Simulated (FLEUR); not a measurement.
# FeAs (Westerveldite): parallel and opposed starts

Does FeAs (Westerveldite) prefer parallel or opposed moments?

Method: PBE; all-electron FLAPW, Dirac cores, scalar-relativistic bands, in FLEUR MaX-R8.1.

**What experiment says.**

For FeAs, orthorhombic MnP-type (high-quality samples, literature value), “The interplay between magnetism, structure, and strong electron-phonon coupling in binary FeAs under pressure” (2010, arxiv:1012.1391) quotes earlier work: moment (Fe moment in the incommensurate spin-density-wave state) 0.5 μB [Literature value for a non-collinear incommensurate spin-density wave; moment is …].

Report form: the programs' logs are mostly left out.

The database entry behind the starting cell differs from later determinations by our own check (old inner coordinates), so it need not match the best structure at ambient conditions.

**1. The starting structure**

The structure is orthorhombic, space group Pnma (No. 62). The conventional cell has a = 5.439 Å, b = 3.373 Å, c = 6.028 Å, α = 90.00°, β = 90.00°, γ = 90.00°. Nearest to Fe lie 6 As at 2.34 to 2.57 Å. Nearest to As lie 6 Fe at 2.34 to 2.57 Å. Farther neighbours are not listed.

As a file:

```xyz
8
Lattice="5.4390 0.0000 0.0000 0.0000 3.3730 0.0000 0.0000 0.0000 6.0280" Properties=species:S:1:pos:R:3 pbc="T T T"
Fe    5.3846    2.5297    1.1453
Fe    0.0544    0.8433    4.8827
Fe    2.7739    0.8433    4.1593
Fe    2.6651    2.5297    1.8687
As    4.3512    2.5297    3.4962
As    1.0878    0.8433    2.5318
As    3.8073    0.8433    0.4822
As    1.6317    2.5297    5.5458
```

**2. Start 1: ferro ++++**

The parallel start is the test of whether parallel moments hold.

inpgen writes inp.xml from crystal.txt; cutoffs, mixing, functional, smearing and local orbitals are then set in the file. The k list default-1 (kpts.xml, not shown) is a Γ-centred 8×12×6 mesh; where the ranks do not divide the number of points, some are split in two of half the weight.

Input file inp.xml:

```
<?xml version="1.0" encoding="UTF-8" standalone="no"?>
<fleurInput fleurInputVersion="0.39">
   <comment>
      FeAs
   </comment>
   <calculationSetup>
      <cutoffs Kmax="3.8" Gmax="11.4" GmaxXC="11.4" numbands="0"/>
      <scfLoop itmax="90" minDistance="0.00002" maxIterBroyd="15" imix="Anderson" alpha="0.05" precondParam="0.0" spinf="2.0" sdNocoIR="T"/>
      <coreElectrons ctail="T" frcor="F" kcrel="0" coretail_lmax="0"/>
      <xcFunctional name="pbe" relativisticCorrections="F"/>
      <magnetism jspins="2"/>
      <soc l_soc="F" theta="0.0" phi="0.0" spav="F"/>
      <expertModes spex="0" secvar="F"/>
      <geometryOptimization l_f="F" forcealpha="1.0" forcemix="BFGS" epsdisp="0.00001" epsforce="0.00001"/>
      <ldaU l_linMix="F" mixParam="0.05" spinf="1.0"/>
   </calculationSetup>
   <cell>
      <bzIntegration valenceElectrons="124.0" mode="hist" fermiSmearingEnergy="0.00183747">
         <kPointListSelection listName="default-1"/>
         <xi:include xmlns:xi="http://www.w3.org/2001/XInclude" href="kpts.xml"> </xi:include>
      </bzIntegration>
      <xi:include xmlns:xi="http://www.w3.org/2001/XInclude" href="sym.xml"> </xi:include>
      <bulkLattice scale="1.0">
         <bravaisMatrix>
            <row-1>   10.2782203916993993     0.0000000000000000     0.0000000000000000</row-1>
            <row-2>    0.0000000000000000     6.3740462182758000     0.0000000000000000</row-2>
            <row-3>    0.0000000000000000     0.0000000000000000    11.3912690790887989</row-3>
         </bravaisMatrix>
      </bulkLattice>
   </cell>
   <atomSpecies>
      <species name="Iron (Fe) 2.801" element="Fe" atomicNumber="26">
         <mtSphere radius="2.16" gridPoints="715" logIncrement="0.017"/>
         <atomicCutoffs lmax="8" lnonsphr="6"/>
         <electronConfig flipSpins="F">
            <coreConfig>(1s1/2) (2s1/2) (2p1/2) (2p3/2)</coreConfig>
            <valenceConfig>(3s1/2) (3p1/2) (3p3/2) (4s1/2) (3d3/2) (3d5/2)</valenceConfig>
            <stateOccupation state="(3d3/2)" spinUp="1.4005" spinDown="0.9995"/>
            <stateOccupation state="(3d5/2)" spinUp="3.0" spinDown="0.6"/>
         </electronConfig>
         <energyParameters s="4" p="4" d="3" f="4"/>
         <lo type="SCLO" l="0" n="3" eDeriv="0"/>
         <lo type="SCLO" l="1" n="3" eDeriv="0"/>
      </species>
      <species name="Arsenic (As)" element="As" atomicNumber="33">
         <mtSphere radius="2.16" gridPoints="715" logIncrement="0.017"/>
         <atomicCutoffs lmax="8" lnonsphr="6"/>
         <electronConfig flipSpins="F">
            <coreConfig>(1s1/2) (2s1/2) (2p1/2) (2p3/2) (3s1/2) (3p1/2) (3p3/2)</coreConfig>
            <valenceConfig>(4s1/2) (3d3/2) (3d5/2) (4p1/2) (4p3/2)</valenceConfig>
            <stateOccupation state="(4p1/2)" spinUp="0.500000" spinDown="0.500000"/>
            <stateOccupation state="(4p3/2)" spinUp="1.000000" spinDown="1.000000"/>
         </electronConfig>
         <energyParameters s="4" p="4" d="3" f="4"/>
      </species>
   </atomSpecies>
   <atomGroups>
      <atomGroup species="Iron (Fe) 2.801">
         <relPos label="                   1">-.0100000000 -1.000/4.000 .1900000000</relPos>
         <relPos label="                   2">.0100000000 1.000/4.000 -.1900000000</relPos>
         <relPos label="                   3">-.4900000000 1.000/4.000 -.3100000000</relPos>
         <relPos label="                   4">.4900000000 -1.000/4.000 .3100000000</relPos>
         <force calculate="T" relaxXYZ="TTT"/>
      </atomGroup>
      <atomGroup species="Arsenic (As)">
         <relPos label="                   5">-1.000/5.000 -1.000/4.000 -.4200000000</relPos>
         <relPos label="                   6">1.000/5.000 1.000/4.000 .4200000000</relPos>
         <relPos label="                   7">-3.000/10.000 1.000/4.000 2.000/25.000</relPos>
         <relPos label="                   8">3.000/10.000 -1.000/4.000 -2.000/25.000</relPos>
         <force calculate="T" relaxXYZ="TTT"/>
      </atomGroup>
   </atomGroups>
   <output dos="F" band="F" slice="F">
      <bandDOS minEnergy="-.5*Htr" maxEnergy="0.5*Htr" sigma="0.015" storeEVData="T"/>
      <plotting iplot="0" polar="F">
         <plot TwoD="T" vec1="  1.0  0.0  0.0" vec2="  0.0  1.0  0.0" vec3="  0.0  0.0  1.0" zero="  0.0  0.0  0.0" file="plot"/>
      </plotting>
      <moessbauerParams electricFieldGradient="F" isomerShift="F" coreHyperfine="F" valenceHyperfine="F"/>
   </output>
</fleurInput>
```

Input file crystal.txt:

```
FeAs
&input film=F cartesian=F /
5.43900000000  0.00000000000  0.00000000000
0.00000000000  3.37300000000  0.00000000000
0.00000000000  0.00000000000  6.02800000000
1.8897261246
1.0 1.0 1.0

8
26 0.99000000000  0.75000000000  0.19000000000 : 2.801
26 0.01000000000  0.25000000000  0.81000000000 : 2.801
26 0.51000000000  0.25000000000  0.69000000000 : 2.801
26 0.49000000000  0.75000000000  0.31000000000 : 2.801
33 0.80000000000  0.75000000000  0.58000000000
33 0.20000000000  0.25000000000  0.42000000000
33 0.70000000000  0.25000000000  0.08000000000
33 0.30000000000  0.75000000000  0.92000000000

&kpt div1=8 div2=12 div3=6 gamma=T /
```

Command:

```bash
$ OMP_NUM_THREADS=1 inpgen -f crystal.txt > inpgen.log  # inp.xml is then edited as shown
$ OMP_NUM_THREADS=1 mpirun -n 4 fleur_MPI > fleur.log
```

Elapsed: 12 min, on 4 MPI ranks of Arm Neoverse V2, shared host; peak memory 0.5 GiB; 49 min of CPU time.

Spin moment in the muffin-tin sphere by atom:

```tsv
atom	spin moment in the muffin-tin sphere (μB)
Fe1	0.885
Fe2	0.885
Fe3	0.885
Fe4	0.885
As5	-0.044
As6	-0.044
As7	-0.044
As8	-0.044
```

Numbers from this step:

* free energy: -384647.6409 eV
* program's band gap on this mesh (in a metal only a level spacing): 0.001111 eV
* magnetization: 3.273 μB
* final state: ferromagnetic

After 43 cycles the largest moment stands at 0.885 μB.

**3. Start 2: antiferro ++--**

Reversing part of the moments tests the sign of the couplings between them.

Edit inp.xml of step 2 so:

```diff
@@ -44,2 +44,15 @@
       </species>
+      <species name="Iron (Fe) -2.801" element="Fe" atomicNumber="26">
+         <mtSphere radius="2.16" gridPoints="715" logIncrement="0.017"/>
+         <atomicCutoffs lmax="8" lnonsphr="6"/>
+         <electronConfig flipSpins="F">
+            <coreConfig>(1s1/2) (2s1/2) (2p1/2) (2p3/2)</coreConfig>
+            <valenceConfig>(3s1/2) (3p1/2) (3p3/2) (4s1/2) (3d3/2) (3d5/2)</valenceConfig>
+            <stateOccupation state="(3d3/2)" spinUp="0.9995" spinDown="1.4005"/>
+            <stateOccupation state="(3d5/2)" spinUp="0.6" spinDown="3.0"/>
+         </electronConfig>
+         <energyParameters s="4" p="4" d="3" f="4"/>
+         <lo type="SCLO" l="0" n="3" eDeriv="0"/>
+         <lo type="SCLO" l="1" n="3" eDeriv="0"/>
+      </species>
       <species name="Arsenic (As)" element="As" atomicNumber="33">
@@ -60,2 +73,5 @@
          <relPos label="                   2">.0100000000 1.000/4.000 -.1900000000</relPos>
+         <force calculate="T" relaxXYZ="TTT"/>
+      </atomGroup>
+      <atomGroup species="Iron (Fe) -2.801">
          <relPos label="                   3">-.4900000000 1.000/4.000 -.3100000000</relPos>
@@ -67,2 +83,5 @@
          <relPos label="                   6">1.000/5.000 1.000/4.000 .4200000000</relPos>
+         <force calculate="T" relaxXYZ="TTT"/>
+      </atomGroup>
+      <atomGroup species="Arsenic (As)">
          <relPos label="                   7">-3.000/10.000 1.000/4.000 2.000/25.000</relPos>
```

Edit crystal.txt of step 2 so:

```diff
@@ -11,4 +11,4 @@
 26 0.01000000000  0.25000000000  0.81000000000 : 2.801
-26 0.51000000000  0.25000000000  0.69000000000 : 2.801
-26 0.49000000000  0.75000000000  0.31000000000 : 2.801
+26 0.51000000000  0.25000000000  0.69000000000 : -2.801
+26 0.49000000000  0.75000000000  0.31000000000 : -2.801
 33 0.80000000000  0.75000000000  0.58000000000
```

Elapsed: 16 min, on 4 MPI ranks; peak memory 0.66 GiB; 64 min of CPU time.

Spin moment in the muffin-tin sphere by atom:

```tsv
atom	spin moment in the muffin-tin sphere (μB)
Fe1	1.14
Fe2	1.14
Fe3	-1.14
Fe4	-1.14
As5	0.00
As6	0.00
As7	0.00
As8	0.00
```

Read from the output:

```
free energy                                                       : -384647.7285 eV
program's band gap on this mesh (in a metal only a level spacing) : 8.86e-6 eV
magnetization                                                     : 0 μB
final state                                                       : antiferromagnetic
```

It lies 21.9 meV a seeded atom under the first start, and its largest moment is 1.14 μB against 0.885 μB.

**4. The states side by side**

Free energies are divided by the number of seeded atoms.

Orders:

```tsv
start	final state	typed order kept	energy over the lowest (meV a seeded atom)	largest sphere moment (μB)	net moment (μB a primitive cell)	mesh matched	CPU time (s)
ferro ++++	ferromagnetic	yes	21.92	0.8854	3.273	yes	2926
antiferro ++--	antiferromagnetic	yes	0	1.144	6.02e-5	yes	3858
```

**5. Spin–orbit coupling, moments along [001]**

Spin–orbit coupling ties the spins to the lattice and lets orbital moments form.

A new self-consistent run of the start antiferro ++--, with the moments along z.

Edit inp.xml of step 2 so:

```diff
@@ -6,3 +6,3 @@
    <calculationSetup>
-      <cutoffs Kmax="3.8" Gmax="11.4" GmaxXC="11.4" numbands="0"/>
+      <cutoffs Kmax="3.8" Gmax="11.4" GmaxXC="11.4" numbands="284"/>
       <scfLoop itmax="90" minDistance="0.00002" maxIterBroyd="15" imix="Anderson" alpha="0.05" precondParam="0.0" spinf="2.0" sdNocoIR="T"/>
@@ -11,3 +11,3 @@
       <magnetism jspins="2"/>
-      <soc l_soc="F" theta="0.0" phi="0.0" spav="F"/>
+      <soc l_soc="T" theta="0.0" phi="0.0" spav="F"/>
       <expertModes spex="0" secvar="F"/>
@@ -44,2 +44,15 @@
       </species>
+      <species name="Iron (Fe) -2.801" element="Fe" atomicNumber="26">
+         <mtSphere radius="2.16" gridPoints="715" logIncrement="0.017"/>
+         <atomicCutoffs lmax="8" lnonsphr="6"/>
+         <electronConfig flipSpins="F">
+            <coreConfig>(1s1/2) (2s1/2) (2p1/2) (2p3/2)</coreConfig>
+            <valenceConfig>(3s1/2) (3p1/2) (3p3/2) (4s1/2) (3d3/2) (3d5/2)</valenceConfig>
+            <stateOccupation state="(3d3/2)" spinUp="0.9995" spinDown="1.4005"/>
+            <stateOccupation state="(3d5/2)" spinUp="0.6" spinDown="3.0"/>
+         </electronConfig>
+         <energyParameters s="4" p="4" d="3" f="4"/>
+         <lo type="SCLO" l="0" n="3" eDeriv="0"/>
+         <lo type="SCLO" l="1" n="3" eDeriv="0"/>
+      </species>
       <species name="Arsenic (As)" element="As" atomicNumber="33">
@@ -60,2 +73,5 @@
          <relPos label="                   2">.0100000000 1.000/4.000 -.1900000000</relPos>
+         <force calculate="T" relaxXYZ="TTT"/>
+      </atomGroup>
+      <atomGroup species="Iron (Fe) -2.801">
          <relPos label="                   3">-.4900000000 1.000/4.000 -.3100000000</relPos>
@@ -67,2 +83,5 @@
          <relPos label="                   6">1.000/5.000 1.000/4.000 .4200000000</relPos>
+         <force calculate="T" relaxXYZ="TTT"/>
+      </atomGroup>
+      <atomGroup species="Arsenic (As)">
          <relPos label="                   7">-3.000/10.000 1.000/4.000 2.000/25.000</relPos>
```

Edit crystal.txt of step 2 so:

```diff
@@ -11,4 +11,4 @@
 26 0.01000000000  0.25000000000  0.81000000000 : 2.801
-26 0.51000000000  0.25000000000  0.69000000000 : 2.801
-26 0.49000000000  0.75000000000  0.31000000000 : 2.801
+26 0.51000000000  0.25000000000  0.69000000000 : -2.801
+26 0.49000000000  0.75000000000  0.31000000000 : -2.801
 33 0.80000000000  0.75000000000  0.58000000000
@@ -18,2 +18,3 @@
 
+&soc 0.0000000 0.0000000 /
 &kpt div1=8 div2=12 div3=6 gamma=T /
```

Wall time 2 h (4 MPI ranks); peak memory 4.6 GiB.

The run was cut off at its time limit.

After 35 cycles the density distance stands at 4.1e-4 me/bohr³, still falling.

**6. Outcome**

- lowest state found: antiferromagnetic (typed antiferro ++--)
- largest site spin moment: 1.14 μB
- next finished state: ferromagnetic, 21.9 meV a seeded atom higher

What this shows: The lowest state found is antiferromagnetic, reached from the start antiferro ++--, with moments up to 1.14 μB. The next finished state costs 22 meV a seeded atom. The self-consistent run with spin–orbit coupling gave no result. Only 2 starts were tried; other patterns of signs, canted and longer-period orders were not. With 4 seeded atoms in the first cell, sign patterns within that cell may remain untried. Computed site moments are spin alone, inside the muffin-tin sphere; measured ones also hold the orbital part and what lies outside the sphere, and fluctuations can lower them.

Computed beside measured:

```
        quantity  measured              PBE
moment (Fe) (μB)       0.5  1.14 (+128.7 %)
```

Measured values from arxiv:1012.1391 (2010).

How well it matches: The moment is off by +128.7 %. No cell relaxation is part of this session.

[Logs and program files are shortened in this print: banners, set-up blocks, solver, clock and traceback lines can be left out without a mark of their own.]

[Logs are printed without paths, hosts, clocks, repeated set-up lines and the standing remarks that a program may print on its own settings, such as how far it seeks lower states.]

[Hosts, paths, dates, database ids (printed as entryN), source tags and the programs' standing remarks are cut or masked in the printed files.]

[Where a cell is said to come from a database of computed structures, the database is the Materials Project.]
